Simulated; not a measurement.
# Reading EPR parameters

A crystal has the composition MCO3, where M is a 3d element. A calculation (PBE+U, spin-orbit coupling in second variation) gives:

- S: 5/2
- g, averaged over the cell's ions: 2.0023 (mean; the three values lie within 0.0002)
- D, with anisotropic exchange: -591 MHz
- moment in its sphere: 4.28 μB

**Question.** Which ion is it, and why?

The crystal is MnCO3 (Rhodochrosite), space group R-3c. The spin sits on Mn, with 6 O at 2.19 Å round it. With the usual charges of the other elements M must be +2. The high-spin ion of that charge with S = 5/2 in this row is Mn²⁺ high-spin d⁵. Low-spin ions are left aside. The shift from the free-electron value is small, as for a half-filled shell without orbital momentum.

Run time: 78 s on 2 threads of Arm Neoverse V2, shared host (SCF, magnetic anisotropy and fields at the nuclei, PBE+U, spin-polarised, MnCO3, 10 atoms, k-mesh 5×5×5, cutoff 420 eV).

[Hosts, paths, dates, database ids (printed as entryN), source tags and the programs' standing remarks are cut or masked in the printed files.]
